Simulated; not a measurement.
# BiAs (model structure) sheet: optical absorption, part 2 of 2

Wanted: the polarisability per area and the absorbance of a BiAs (model structure) sheet. The cell was made here by substitution or stacking, whether or not such a phase is known.

DFT, PBE, plane-wave PAW, default files, scalar-relativistic, independent-particle optical response without local fields.

So far: Set-up; Relaxation.

### 3. Ground state and bands

First the ground state: is it a metal or has it a gap?

This step: DFT, PBE, plane-wave PAW, default files, scalar-relativistic, ground state.

input.yaml reads:

```yaml
crystal:
  lattice:
    - [4.0010322498, 0.0, 0.0]
    - [2.0005161249, 3.4649955697, 0.0]
    - [0.0, 0.0, 26.6718650939]
  atoms:
    - { symbol: Bi, position: [0.6666666667, 0.6666666667, 0.3550571672] }
    - { symbol: As, position: [0.0, 0.0, 0.2970240805] }
  periodic: [true, true, false]
kpoints:
  mp_grid: { grid: [8, 8, 1] }
  band_path:
    path:
      - [0.0, 0.0, 0.0]
      - [0.0, -0.5, 0.0]
      - [0.33333333, -0.33333333, 0.0]
      - [0.0, 0.0, 0.0]
    npoints: 20
scf:
  occupations: { method: fermi_dirac, width: 0.05 }
  n_extra_bands: 6
hamiltonian:
  xc: pbe
  pseudopotentials: { kind: paw }
output:
  forces: true
  stress: true
  populations: true
  write_bands: true
```

Command:

```bash
$ dft run input.yaml --threads 4 --pin off --max-ram 8192MiB --backend cpu --events-out ev --progress --plain --runs-dir out
```

Numbers of over 12 decimals in the logs are rounded to 6 here.

What it wrote:

```text
[...]
Crystal: 2 atoms, lattice volume = 369.767 Å³
Basis set: ecut = 420 eV, 7289 PW (Γ), exchange–correlation on 54×54×360 points (8 copies of the dense FFT grid, shifted against one another)
Bands: 21, of which v1, the nominal top of the filled ones, is band 15 counted from 1 (14 counted from 0)
Symmetry: 6 space group operations
[...]
k-points: 10 of 64 (time reversal used)
[...]
SCF iter   1: F=—  HF=-17252.489011 eV  |F-HF|=—  |Δ(HF+E_count)|=         —  Δρ=9.41e-4  dr2=9.04e-3  ethr=1.77e-3  ⟨swp⟩=12.3  Hψ=1629  notcnv=0
[...]
SCF iter   7: F=-17252.490440 eV  HF=-17252.490440 eV  |F-HF|=5.43e-8  |Δ(HF+E_count)|=   7.02e-7  Δρ=3.00e-6  dr2=8.52e-8  ethr=3.33e-10  ⟨swp⟩=19.3  Hψ=1460  notcnv=0
SCF 1 converged in 7 iterations: F = -17252.490440 eV  dr2 = 8.52e-8
[...]
NSCF: frozen V_eff on 61 k-points
SCF converged after 7 iterations
Free energy (F): -17252.490440 eV
[...]
Internal energy: -17252.490439 eV  (E = F + TS)
E sigma→0 (E₀):  -17252.490440 eV
Entropy (-TS):   -0.000001 eV (-0.001 meV/atom)
Fermi energy:    -4.265505 eV
[...]
--- Forces (eV/Å), atoms counted from 1 ---
  atom   1  Bi    -0.00000000     0.00000000     0.00682562
  atom   2  As     0.00000000    -0.00000000    -0.00682265
  max |Σ_I F_I| component: 2.98e-6 eV/Å
--- 2D stress c σ (N/m, compression-positive) ---
       -0.017063       0.000000       0.000000
       -0.000000      -0.017063      -0.000000
        0.000000       0.000000       0.000000
  P = ½ c Tr σ = -0.0171 N/m
--- Band table (eV; the first three rows and the last of 10) ---
  k-point 0: bands = [... 11 lower, -12.4636, -5.3483, -4.8208, -4.8208, -3.7444, -1.5804, -1.5804, -0.8336, ... 2 higher]
  k-point 1: bands = [... 11 lower, -12.5049, -6.1092, -5.2948, -5.1375, -2.9561, -1.8847, -1.3110, -0.5884, ... 2 higher]
  k-point 2: bands = [... 11 lower, -12.7543, -7.3994, -5.7210, -5.3671, -3.4289, -1.3955, -0.9697, -0.0411, ... 2 higher]
  k-point 9: bands = [... 11 lower, -14.2698, -8.2147, -6.9201, -6.4238, -2.8904, -1.4129, -0.9806, 1.8508, ... 2 higher]
  the weakly bound empty levels are not read free of the cell's end (no_gap_told)
--- Löwdin populations: 2 sites ---
  site symbol       q [e]
     0     Bi     14.7579
     1     As     15.1613
  spilling = 0.002693 (of n_electrons = 30.000000)
```

Elapsed: 3.9 s, on 4 threads of AMD EPYC 9R14 (Zen 4), shared host; peak memory 0.84 GiB.

Numbers from this step:

```
free energy                  : -17252.4904 eV
Fermi energy                 : -4.266 eV
gap by band count            : 1.076 eV
electrons                    : 30
symmetry operations          : 6
gap on the path              : 1.076 eV
least direct gap on the path : 1.076 eV
```

There is a gap, 1.08 eV on the path, so no carriers' term is needed. The cell is left with forces up to 0.01 eV/Å after its relaxation.

The electronic bands at the labelled points (eV, zero at the Fermi level; v1 is the highest filled band, c1 the lowest empty one):

```csv
point,v4,v3,v2,v1,c1,c2,c3,c4
Γ,-8.20,-1.08,-0.56,-0.56,0.52,2.69,2.69,3.43
halfway,-8.49,-3.13,-1.46,-1.10,0.84,2.87,3.30,4.22
M,-9.65,-3.67,-2.07,-2.04,1.15,2.25,3.36,5.04
halfway,-9.79,-3.76,-2.64,-2.06,1.67,2.62,2.92,5.48
K,-10.22,-4.05,-2.48,-2.35,1.23,2.93,3.45,6.42
halfway,-8.63,-3.14,-2.37,-1.07,1.62,2.47,3.19,4.47
Γ,-8.20,-1.08,-0.56,-0.56,0.52,2.69,2.69,3.43
```

The electronic bands as a text plot (rows in eV, shown from -8.6 to 4.5 only):

```
    4.3 |+++++   +++++                               ++++    ++++
    3.7 |  ++++++                        +               ++++++
    3.2 |++   +++++++++++++++++++++++++++++++++++++++++++++++  ++
    2.6 |++++++++++++++++++       ++++++  ++++++  ++++++     ++++
    2.1 |                  +++++++              ++      +++++
    1.5 |     +                +++++++++   ++++++++++++++++++
    1.0 |  +++ ++++++++++++++++         +++                  ++
    0.4 |++                                                    ++
   -0.1 |
   -0.6 |******                                             *****
   -1.2 |**************                          ****************
   -1.7 |    **     ********                *****      **   *
   -2.3 |      **         ******************         **  ***
   -2.8 |        **                *****  ******  *** ***
   -3.4 |          *****                       *******
   -3.9 |               ***********************
   -4.5 |
   -5.0 |
   -5.6 |
   -6.1 |
   -6.6 |
   -7.2 |
   -7.7 |
   -8.3 |***********                                  ***********
         Γ                   M           K                      Γ
```

### 4. Spectrum

With the density converged, the vertical transitions are summed over the zone.

This step: DFT, PBE, plane-wave PAW, default files, scalar-relativistic, independent-particle optical response without local fields.

input.yaml, the sections that differ from step 3:

```yaml
kpoints:
  mp_grid: { grid: [8, 8, 1] }
scf:
  occupations: { method: fixed }
output:
  optics:
    e_range: [0, 10]
    de: 0.05
    sigma: 0.1
    nscf_kmesh: { grid: [15, 15, 1] }
    bands: { spectra_wanted_up_to: 10 }
# crystal, hamiltonian: as in step 3
```

What it wrote:

```text
[...]
Crystal: 2 atoms, lattice volume = 369.767 Å³
Basis set: ecut = 420 eV, 7289 PW (Γ)
Bands: 19, of which v1, the nominal top of the filled ones, is band 15 counted from 1 (14 counted from 0)
Symmetry: 6 space group operations
[...]
k-points: 10 of 64 (time reversal used)
[...]
SCF iter   1: F=—  HF=-17252.489417 eV  |F-HF|=—  |Δ(HF+E_count)|=         —  Δρ=8.88e-4  dr2=7.63e-3  ethr=1.77e-3  ⟨swp⟩=7.3  Hψ=963  notcnv=0  defer=19
[...]
SCF iter  11: F=-17252.490427 eV  HF=-17252.490427 eV  |F-HF|=1.09e-11  |Δ(HF+E_count)|=  7.28e-12  Δρ=2.45e-8  dr2=4.42e-12  ethr=1.00e-12  ⟨swp⟩=16.8  Hψ=1154  notcnv=0
SCF 1 converged in 11 iterations: F = -17252.490427 eV  dr2 = 4.42e-12
[...]
output.optics: what the bands over the 48 summed would add to eps1, eps2 and the energy-loss function is held between a lower and an upper bound (8 Lanczos steps). eps1, eps2 and their loss function (loss_summed_bands) are given on every row as the summed bands alone make them. Along an axis, on a row where the two bounds hold the loss function to about 1 % of the greater of itself and 0.5 % of |1/eps|, its cell (loss_completed) is given, with the completed eps1 and eps2 that it is formed of (a cell that is left empty reads nan in the table and null in the record). The two bounds hold it so along every axis on all 201 rows up to 10.000 eV. [rest of the remark cut]
SCF converged after 11 iterations
Free energy (F): -17252.490427 eV
[...]
Internal energy: -17252.490427 eV  (E = F + TS)
E sigma→0 (E₀):  -17252.490427 eV
Fermi energy:    -4.820724 eV
[...]
--- Band table (eV; the first three rows and the last of 10) ---
  k-point 0: bands = [... 11 lower, -12.4635, -5.3483, -4.8207, -4.8207, -3.7444, -1.5804, -1.5804, -0.8312]
  k-point 1: bands = [... 11 lower, -12.5048, -6.1091, -5.2947, -5.1374, -2.9560, -1.8846 (-1.8846°), -1.3109, -0.5862]
  k-point 2: bands = [... 11 lower, -12.7543, -7.3994, -5.7209, -5.3670, -3.4289, -1.3953 (-1.3952°), -0.9696, -0.0390]
  k-point 9: bands = [... 11 lower, -14.2697, -8.2146, -6.9200, -6.4237, -2.8904, -1.4129, -0.9805, 1.8512]
  ° read free of the cell's end (the report's vacuum.weakly_bound_levels)
```

It took 21 s on 4 threads; peak memory 1.3 GiB; 82 s of CPU time.

Numbers from this step:

| Property | Result |
| --- | --- |
| static polarisability along x | 6.597 Å |
| onset (0.5 % absorbance, or the direct gap if higher) | 1.076 eV |
| strongest absorbance peak | 2.322 eV |
| peak absorbance | 18.88 % |
| least direct gap on the mesh | 1.076 eV |
| bands summed | 48 |
| spectra valid up to | 15.12 eV |
| program's estimate of the k-sum error in Im epsilon | 0.07 % |
| electrons in the f-sum | 12.53 |

The absorbance of the free sheet, E ∥ x or y has structure finer than the step of the table below, so its rows give means over 0.25 eV, whole bins alone (the curve runs from 0 to 10 eV). Peaks (eV: height): 2.300: 18.7, 3.400: 18.1, 4.200: 15.0, 7.150: 5.33.

Table of absorbance of the free sheet, E ∥ x or y by photon energy; means over each step:

```csv
photon energy (eV),"absorbance of the free sheet, E ∥ x or y (%)"
0.75,0.00104
1.00,0.673
1.25,2.58
1.50,2.62
1.75,2.92
2.00,7.00
2.25,15.6
2.50,15.4
2.75,11.6
3.00,11.9
3.25,17.1
3.50,16.8
3.75,12.4
4.00,11.8
4.25,14.0
4.50,11.7
4.75,9.99
5.00,9.00
5.25,7.60
5.50,4.38
5.75,2.42
6.00,3.57
6.25,2.86
6.50,2.05
6.75,2.30
7.00,4.00
7.25,5.13
7.50,4.28
7.75,4.57
8.00,4.12
8.25,3.08
8.50,2.80
8.75,2.75
9.00,3.12
9.25,3.75
9.50,3.62
9.75,3.93
```

Im polarisability per area, E ∥ x or y against photon energy; read off at these points:

photon energy (eV), Im polarisability per area, E ∥ x or y (Å) and a bar:
```
    0.750        0.0 
    1.000        0.6 #
    1.250        3.5 #######
    1.500        2.8 #####
    1.750        2.5 #####
    2.000        6.2 ############
    2.250       14.4 ###########################
    2.300       16.0 ##############################
    2.500       11.4 #####################
    2.750        7.4 ##############
    3.000        6.6 ############
    3.250       10.2 ###################
    3.400       10.3 ###################
    3.500        9.5 ##################
    3.750        5.8 ###########
    4.000        5.1 ##########
    4.200        6.7 #############
    4.250        6.5 ############
    4.500        4.8 #########
    4.750        3.6 #######
    5.000        3.2 ######
    5.250        2.5 #####
    5.500        1.3 ##
    5.750        0.6 #
    6.000        1.1 ##
    6.250        0.7 #
    6.500        0.5 #
    6.750        0.5 #
    7.000        0.9 ##
    7.250        1.2 ##
    7.500        0.9 ##
    7.750        1.0 ##
    8.000        0.8 ##
    8.250        0.6 #
    8.500        0.5 #
    8.750        0.5 #
    9.000        0.6 #
    9.250        0.7 #
    9.500        0.6 #
    9.750        0.7 #
   10.000        0.6 #
```

Table of Re polarisability per area, E ∥ x or y by photon energy:

```csv
photon energy (eV),"Re polarisability per area, E ∥ x or y (Å)"
0.0,6.60
0.5,6.96
1.0,9.56
1.5,7.65
2.0,11.7
2.5,0.886
3.0,2.89
3.5,-2.64
4.0,-1.55
4.5,-3.22
5.0,-3.45
5.5,-3.59
6.0,-1.91
6.5,-1.44
7.0,-0.590
7.5,-1.16
8.0,-1.24
8.5,-0.921
9.0,-0.688
9.5,-0.645
10.0,-0.848
```

### 5. Static response with local fields

Perturbation theory gives the static response with local fields and the functional's kernel, and it needs no empty bands.

This step: DFT, PBE, plane-wave PAW, default files, scalar-relativistic, static field response by perturbation theory with local fields.

Changes to input.yaml since step 4:

```diff
@@ -16,8 +16,2 @@
   pseudopotentials: { kind: paw }
-output:
-  optics:
-    e_range: [0, 10]
-    de: 0.05
-    sigma: 0.1
-    nscf_kmesh: { grid: [15, 15, 1] }
-    bands: { spectra_wanted_up_to: 10 }
+dielectric: {}
```

What it wrote:

```text
[...]
Crystal: 2 atoms, lattice volume = 369.767 Å³
Basis set: ecut = 420 eV, 7289 PW (Γ), exchange–correlation on 54×54×360 points (8 copies of the dense FFT grid, shifted against one another)
Bands: 19, of which v1, the nominal top of the filled ones, is band 15 counted from 1 (14 counted from 0)
Symmetry: 6 space group operations
k-points: 21 of 64 (irreducible under 2 space group operations, time reversal used)
[...]
SCF iter   1: F=—  HF=-17252.489217 eV  |F-HF|=—  |Δ(HF+E_count)|=         —  Δρ=8.89e-4  dr2=7.65e-3  ethr=1.77e-3  ⟨swp⟩=7.4  Hψ=2058  notcnv=0  defer=40
[...]
SCF iter  10: F=-17252.490440 eV  HF=-17252.490440 eV  |F-HF|=2.55e-11  |Δ(HF+E_count)|=  3.24e-10  Δρ=1.10e-7  dr2=8.37e-11  ethr=1.00e-12  ⟨swp⟩=17.7  Hψ=2695  notcnv=0
SCF 1 converged in 10 iterations: F = -17252.490440 eV  dr2 = 8.37e-11
[...]
DFPT response loops at Γ: preconditioner auto → none (the input reference at scf.mixing.eps_inf says where Resta's filter doesn't serve); β = 0.50; Broyden in place of MSR1
── the response to a field inside a basis, on 10×10×1 k-points: an SCF that follows is theirs, and a resumed run solves both again ──
Bands: 16, of which v1, the nominal top of the filled ones, is band 15 counted from 1 (14 counted from 0)
k-points: 30
[...]
Eigensolver: Dense (30 Hₖ)
SCF iter   1: F=—  HF=-17252.491969 eV  |F-HF|=—  |Δ(HF+E_count)|=         —  Δρ=8.39e-5  dr2=4.15e-5  ethr=1.00e-1
[...]
SCF iter   5: F=-17252.491965 eV  HF=-17252.491965 eV  |F-HF|=3.66e-9  |Δ(HF+E_count)|=   1.01e-7  Δρ=2.26e-6  dr2=1.43e-8  ethr=9.93e-10
SCF 1 converged in 5 iterations: F = -17252.491965 eV  dr2 = 1.43e-8
[...]
SCF converged after 10 iterations
Free energy (F): -17252.490440 eV
[...]
Internal energy: -17252.490440 eV  (E = F + TS)
E sigma→0 (E₀):  -17252.490440 eV
Fermi energy:    -4.820795 eV
[...]
--- Band table (eV; the first three rows and the last of 21) ---
  k-point 0: bands = [... 11 lower, -12.4636, -5.3483, -4.8208, -4.8208, -3.7445, -1.5804, -1.5804, -0.8340]
  k-point 1: bands = [... 11 lower, -12.5049, -6.1092, -5.2948, -5.1374, -2.9562, -1.8847 (-1.8847°), -1.3110, -0.5887]
  k-point 2: bands = [... 11 lower, -12.7543, -7.3995, -5.7209, -5.3671, -3.4289, -1.3955 (-1.3955°), -0.9697, -0.0414]
  k-point 20: bands = [... 11 lower, -13.7260, -7.8504, -7.3319, -5.9306, -2.5995, -1.8512, -0.8809, 1.2815]
  ° read free of the cell's end (the report's vacuum.weakly_bound_levels)
--- Dielectric response (ions clamped): 3 representative field directions + reference, inside a basis on a mesh of 100 k-points (Σ response iterations 15) ---
  ε∞ (high-frequency dielectric tensor):
        3.876503     0.000000     0.000000
       -0.000000     3.876503     0.000000
        0.000000     0.000000     1.164201
  α∞ (the layer's polarisability for a field applied outside it; Å, Gaussian; ε∞ is over the cell's 26.672 Å):
        6.105319     0.000000     0.000000
       -0.000000     6.105319     0.000000
        0.000000     0.000000     0.348513
  Born effective charges Z* (e; rows j = field, columns β = displacement):
    site 0:
         1.27234    0.00000    0.00000
         0.00000    1.27234    0.00000
         0.00000    0.00000    0.00479
    site 1:
        -1.27234   -0.00000   -0.00000
        -0.00000   -1.27234   -0.00000
        -0.00000   -0.00000   -0.00479
  Z* charge neutrality: 9.067e-4 e pre-enforcement
  solved inside a basis spanned on kpoints, on 10×10×1 k-points transformed towards the longest dipole: ε∞ is read to err by 1.2e-2, Z* by 1.6e-2 e (field_mesh: kpoints solves on kpoints); Z* is corrected for what the basis lacks
```

Wall time 25 s (4 threads); peak memory 1.3 GiB.

Numbers from this step:

```
static polarisability along x : 6.105 Å
```

Polarisability per area with local fields (Å):

```
6.11 0.00 0.00
0.00 6.11 0.00
0.00 0.00 0.35
```

Diagonal elements. Born, by row:

```csv
atom,Z*xx (e),Z*yy (e),Z*zz (e)
Bi1,1.272,1.272,0.005
As2,-1.272,-1.272,-0.005
```

The principal values of the polarisability per area with local fields are 0.35, 6.11 and 6.11 Å.

### 6. Results

```yaml
gap_on_the_path: 1.08 eV
least_direct_gap_on_the_path: 1.08 eV
static_polarisability_along_x: 6.60 Å
onset_0p5_absorbance_or_the_direct_gap_if_higher: 1.08 eV
strongest_absorbance_peak: 2.32 eV
peak_absorbance: 18.9 %
static_polarisability_along_x_static_response_with_local_fields: 6.11 Å
```

At this level (PBE, independent particles) the BiAs sheet has a static in-plane polarisability of 6.60 Å (6.11 Å with local fields) and absorbs 16.8 % of green light at normal incidence. The gap on the path is direct, 1.08 eV. Lines 0.1 eV wide carry a tail of absorption under the direct gap, past the threshold already at 1.01 eV. In the base run the highest peak of the absorbance is 18.9 % of normally incident light, at 2.32 eV (E ∥ x, up to 10 eV). With local fields and the functional's kernel the static response is 6.11 against 6.60 for independent particles (-7 %). In the base spectrum excitons and phonon-assisted transitions are missing, and so are local fields; PBE gaps are as a rule too small, which pulls the onset down and the polarisability up, while the missing spin-orbit coupling works the other way with such heavy atoms. In the base run ε includes the program's bounded estimate of what the bands above those summed add. Spin-orbit coupling is left out although heavy atoms are present. In the base run the cell is 26.7 Å high, and the in-plane polarisability is (ε − 1) times that height over 4π; a run in another cell uses its own height.

[Logs are printed without paths, hosts, clocks, repeated set-up lines and the standing remarks that a program may print on its own settings, such as how far it seeks lower states.]

[Hosts, paths, dates, database ids (printed as entryN), source tags and the programs' standing remarks are cut or masked in the printed files.]
